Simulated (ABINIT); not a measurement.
# Quasiparticle gap of TlBr (Pm-3m) in ABINIT, part 3 of 3

Aim: the G0W0 gap of TlBr (Pm-3m) on PBE, step by step.

ABINIT 10.8.3; PBE and many-body steps on it, plane waves. Known limits of the many-body steps: not at the basis limit; exchange with frozen shells missing; no spin-orbit coupling; coarse k mesh.

So far. Step 4 (Empty states on the mesh, 4×4×4 mesh, 225 bands): On this mesh the gap is 1.863 eV. Step 5 (Screening, 4×4×4 mesh, 217 bands, screening to 190.5 eV): Local fields lower ε∞ by 15 %. On a Γ-centred mesh this coarse the value itself is usually too large, while a short band sum pulls it down.

## (6) Self-energy, 4×4×4 mesh, 217 bands, screening to 190.5 eV

The self-energy is evaluated for the states that the input lists, and the levels follow from it, in one-shot runs by the linearised quasiparticle equation.

This step: G0W0 on PBE, plane waves, norm-conserving pseudopotentials.

Contents of run.abi:

```
acell 3*1.0 Angstrom
rprim 
  3.980000000000 0.000000000000 0.000000000000
  0.000000000000 3.980000000000 0.000000000000
  0.000000000000 0.000000000000 3.980000000000
ntypat 2
znucl 81 35
natom 2
typat 1 2
xred 
  0.000000000000 0.000000000000 0.000000000000
  0.500000000000 0.500000000000 0.500000000000
pp_dirpath "pseudos"
pseudos "Tl.upf, Br.upf"
ecut 27
ngkpt 4 4 4
nshiftk 1
shiftk 0 0 0
kptopt 1
chksymbreak 0
istwfk *1
occopt 1
irdwfk 1
optdriver 4
nband 217
gwcalctyp 0
ecutsigx 27
symsigma 1
nkptgw 2
kptgw 
  0.5000000000 0.0000000000 0.0000000000
  0.0000000000 0.0000000000 0.0000000000
bdgw 
  8 13
  8 12
ecuteps 7
irdscr 1
ppmodel 1
indata_prefix "in"
outdata_prefix "out"
tmpdata_prefix "tmp"
```

Command:

```sh
OMP_NUM_THREADS=1 mpirun -n 8 abinit run.abi > log
```

Numbers of over 12 decimals in the logs are rounded to 6 here.

What it wrote:

```text
.Version 10.8.3 of ABINIT. v10.8.2 released Aug 2026.

 Symmetries : space group Pm -3 m (#221); Bravais cP (primitive cubic)
[... echo of the input left out ...]
== DATASET  1 ==================================================================
-   mpi_nproc: 8, omp_nthreads: 1 (-1 if OMP is not activated)

--- !DatasetInfo
iteration_state: {dtset: 1, }
dimensions: {natom: 2, nkpt: 10, mband: 217, nsppol: 1, nspinor: 1, nspden: 1, mpw: 2897, }
cutoff_energies: {ecut:  27.0, pawecutdg:  -1.0, }
electrons: {nelect:   2.00000000E+01, charge:   0.00000000E+00, occopt:   1.00000000E+00, tsmear:   1.00000000E-02, }

 SIGMA: Calculation of the GW corrections

 Based on a program developped by R.W. Godby, V. Olevano, G. Onida, and L. Reining.
 Incorporated in ABINIT by V. Olevano, G.-M. Rignanese, and M. Torrent.
.Using double precision arithmetic ; gwpc =  8

[... cell and pseudopotentials left out ...]
--------------------------------------------------------------------------------

 ==== K-mesh for the wavefunctions ====
 Number of points in the irreducible wedge :    10
[... list of points left out ...]
 Together with 48 symmetry operations and time-reversal symmetry
 yields    64 points in the full Brillouin Zone.

 ==== Q-mesh for screening function ====
 Number of points in the irreducible wedge :    10
[... list of points left out ...]
 Together with 48 symmetry operations and time-reversal symmetry
 yields    64 points in the full Brillouin Zone.

 vcoul_init : cutoff-mode = AUXILIARY_FUNCTION
 q-points for optical limit:   1
     1)      0.000010    0.000020    0.000030
 setmesh: FFT mesh size selected  =    36x   36x   36
          total number of points  =        46656

 Number of electrons calculated from density =   20.0000; Expected =   20.0000
 average of density, n =  0.047009
 r_s =    1.7189
 omega_plasma =   20.9145 [eV]

 === KS Band Gaps ===
  >>>> For spin  1
   Minimum direct gap =   1.8632 [eV], located at k-point      :   0.5000  0.0000  0.0000
   Fundamental gap    =   1.8632 [eV], Top of valence bands at :   0.5000  0.0000  0.0000
                                       Bottom of conduction at :   0.5000  0.0000  0.0000
 SIGMA fundamental parameters:
 PLASMON POLE MODEL  1
 number of plane-waves for SigmaX                 2897
 number of plane-waves for SigmaC and W            389
 number of plane-waves for wavefunctions          2897
 number of bands                                   217
 number of independent spin polarizations            1
 number of spinorial components                      1
 number of k-points in IBZ                          10
 number of q-points in IBZ                          10
 number of symmetry operations                      48
 number of k-points in BZ                           64
 number of q-points in BZ                           64
 number of frequencies for dSigma/dE                 9
 frequency step for dSigma/dE [eV]                0.25
 number of omega for Sigma on real axis              0
 max omega for Sigma on real axis  [eV]           0.00
 zcut for avoiding poles [eV]                     0.10

 EPSILON^-1 parameters (SCR file):
 dimension of the eps^-1 matrix on file            389
 dimension of the eps^-1 matrix used               389
 number of plane-waves for wavefunctions          2897
 number of bands                                   217
 number of q-points in IBZ                          10
 number of frequencies                               2
 number of real frequencies                          1
 number of imag frequencies                          1

 matrix elements of self-energy operator (all in [eV])

 Perturbative Calculation

--- !SelfEnergy_ee
iteration_state: {dtset: 1, }
kpoint     : [   0.500,    0.000,    0.000, ]
spin       : 1
KS_gap     :    1.863
QP_gap     :    2.866
Delta_QP_KS:    1.003
data: !SigmaeeData |
     Band     E0 <VxcDFT>   SigX SigC(E0)      Z dSigC/dE  Sig(E)    E-E0       E
        8   1.391 -13.039 -16.517   2.255   0.782  -0.278 -13.995  -0.956   0.435
        9   1.391 -13.039 -16.517   2.255   0.782  -0.278 -13.995  -0.956   0.435
       10   2.190 -13.337 -15.807   1.154   0.794  -0.259 -14.382  -1.045   1.145
       11   4.053  -8.631  -5.809  -2.873   0.822  -0.217  -8.673  -0.042   4.011
       12   7.964  -9.444  -5.852  -3.432   0.813  -0.231  -9.315   0.130   8.093
       13   7.964  -9.444  -5.852  -3.432   0.813  -0.231  -9.315   0.130   8.093

--- !SelfEnergy_ee
iteration_state: {dtset: 1, }
kpoint     : [   0.000,    0.000,    0.000, ]
spin       : 1
KS_gap     :    8.318
QP_gap     :    9.698
Delta_QP_KS:    1.380
data: !SigmaeeData |
     Band     E0 <VxcDFT>   SigX SigC(E0)      Z dSigC/dE  Sig(E)    E-E0       E
        8   0.893 -12.379 -16.109   2.375   0.780  -0.281 -13.437  -1.058  -0.165
        9   0.893 -12.379 -16.109   2.375   0.780  -0.281 -13.437  -1.058  -0.165
       10   0.893 -12.379 -16.109   2.375   0.780  -0.281 -13.437  -1.058  -0.165
       11   9.211  -8.096  -3.650  -4.052   0.819  -0.222  -7.774   0.322   9.533
       12   9.211  -8.096  -3.650  -4.052   0.819  -0.222  -7.774   0.322   9.533

== END DATASET(S) ==============================================================
================================================================================

 -outvars: echo values of variables after computation  --------
           etotal      0.0000000000E+00
            nband         217
             nkpt          10
          spgroup         221
 [... the other variables as echoed above ...]

 Calculation completed.
```

Run time: 28 s. Hardware: 8 MPI ranks of Arm Neoverse V2, shared host; peak memory 2.2 GiB; 3.7 min of CPU time.

Numbers from this step:

| Property | Result |
| --- | --- |
| G0W0 gap on the points computed | 2.866 eV |
| starting gap on the mesh | 1.863 eV |
| k of the valence top | 0.5, 0, 0 |
| k of the conduction bottom | 0.5, 0, 0 |
| Z at the valence top | 0.794 |
| Z at the conduction bottom | 0.822 |
| least direct G0W0 gap on the computed points | 2.866 eV |

The gap on the mesh goes from 1.86 eV to 2.87 eV, a correction of +1.00 eV.

Limits: finite bands, cutoff and mesh; exchange with frozen shells missing; no spin-orbit coupling; coarse k mesh. v1 is the top filled band, c1 the lowest empty one. The levels before and after the correction (eV, zero at the valence-band top of each column):

```
           conduction bottom  valence top
Kohn-Sham               1.86         0.00
     G0W0               2.87         0.00
```

```
                     level  energy (eV)
Kohn-Sham  (0.5 0 0) v3-v2       -0.799
Kohn-Sham     (0.5 0 0) v1        0.000
Kohn-Sham     (0.5 0 0) c1        1.863
Kohn-Sham  (0.5 0 0) c2-c3        5.773
     G0W0  (0.5 0 0) v3-v2       -0.710
     G0W0     (0.5 0 0) v1        0.000
     G0W0     (0.5 0 0) c1        2.866
     G0W0  (0.5 0 0) c2-c3        6.948
```

## (7) Where the time went

Times are wall times on 8 MPI ranks of Arm Neoverse V2, shared host, good to a factor of about two.

```
                          step   time  share  memory (GiB)
                  ground state  5.3 s    5 %          0.52
bands along the symmetry lines  5.7 s    5 %          0.49
      empty states on the mesh   33 s   29 %           4.0
                     screening   41 s   37 %           1.7
                   self-energy   28 s   25 %           2.2
```

## (8) Results

```
PBE gap              : 1.86 eV, direct
G0W0 gap on the mesh : 2.87 eV
GW settings          : 4×4×4 mesh, 217 bands, screening to 190.5 eV, Godby-Needs plasmon pole
known limits         : not at the basis limit; exchange with frozen shells missing; no spin-orbit coupling; coarse k mesh
```

In words: G0W0 moves the gap on the mesh from 1.86 eV to 2.87 eV (+1.00 eV), with Z of 0.79 and 0.82 at the edges. Local fields lower the RPA ε∞ on this mesh from 7.71 to 6.53; a Γ-centred mesh this coarse tends to raise both, most where the direct gap is narrow, while a short band sum lowers them. Only 2 of the mesh's irreducible points were corrected, so a valley elsewhere could overtake. Bands and cutoff are finite, so the gap is not at the basis limit. The miss can reach some tenths of an eV and take either sign; the mesh is an error of its own. In the G0W0 run levels were corrected at 2 k points alone, so a gap called «on the mesh» is the least over those, and an edge elsewhere would be missed. The 4×4×4 mesh is coarse for this cell, which bears on the long-range parts of exchange and screening. Where an edge is built on 6p states of lead, bismuth or thallium, scalar-relativistic gaps usually stand too wide, by a few tenths to over one eV. The norm-conserving file of at least one element keeps a d shell over frozen s and p shells of the same row. Exchange with those shells is missing from the self-energy, an error of 0.3 to 0.9 eV in cases checked, whose sign depends on which edge lies on those atoms. The many-body steps are scalar-relativistic: spin-orbit coupling is not in them.

[Paths, hosts, dates, memory and timing lines, banners, echoed tables and standing remarks are left out of the program output.]

[Logs are printed without paths, hosts, clocks, repeated set-up lines and the standing remarks that a program may print on its own settings, such as how far it seeks lower states.]

[Runs of the session that timed out or met a known fault of the program may be left out.]

[Hosts, paths, dates, database ids (printed as entryN), source tags and the programs' standing remarks are cut or masked in the printed files.]

[G0W0 gaps are taken among the corrected bands and points alone; a level outside them can change the order at an edge.]

[Where the unnamed code stands beside ABINIT at settings called matched, ABINIT's density can come from a denser mesh and the files from another edition; pairs whose starting gaps differed by over 0.03 eV were left out, so agreement reads better than it is.]
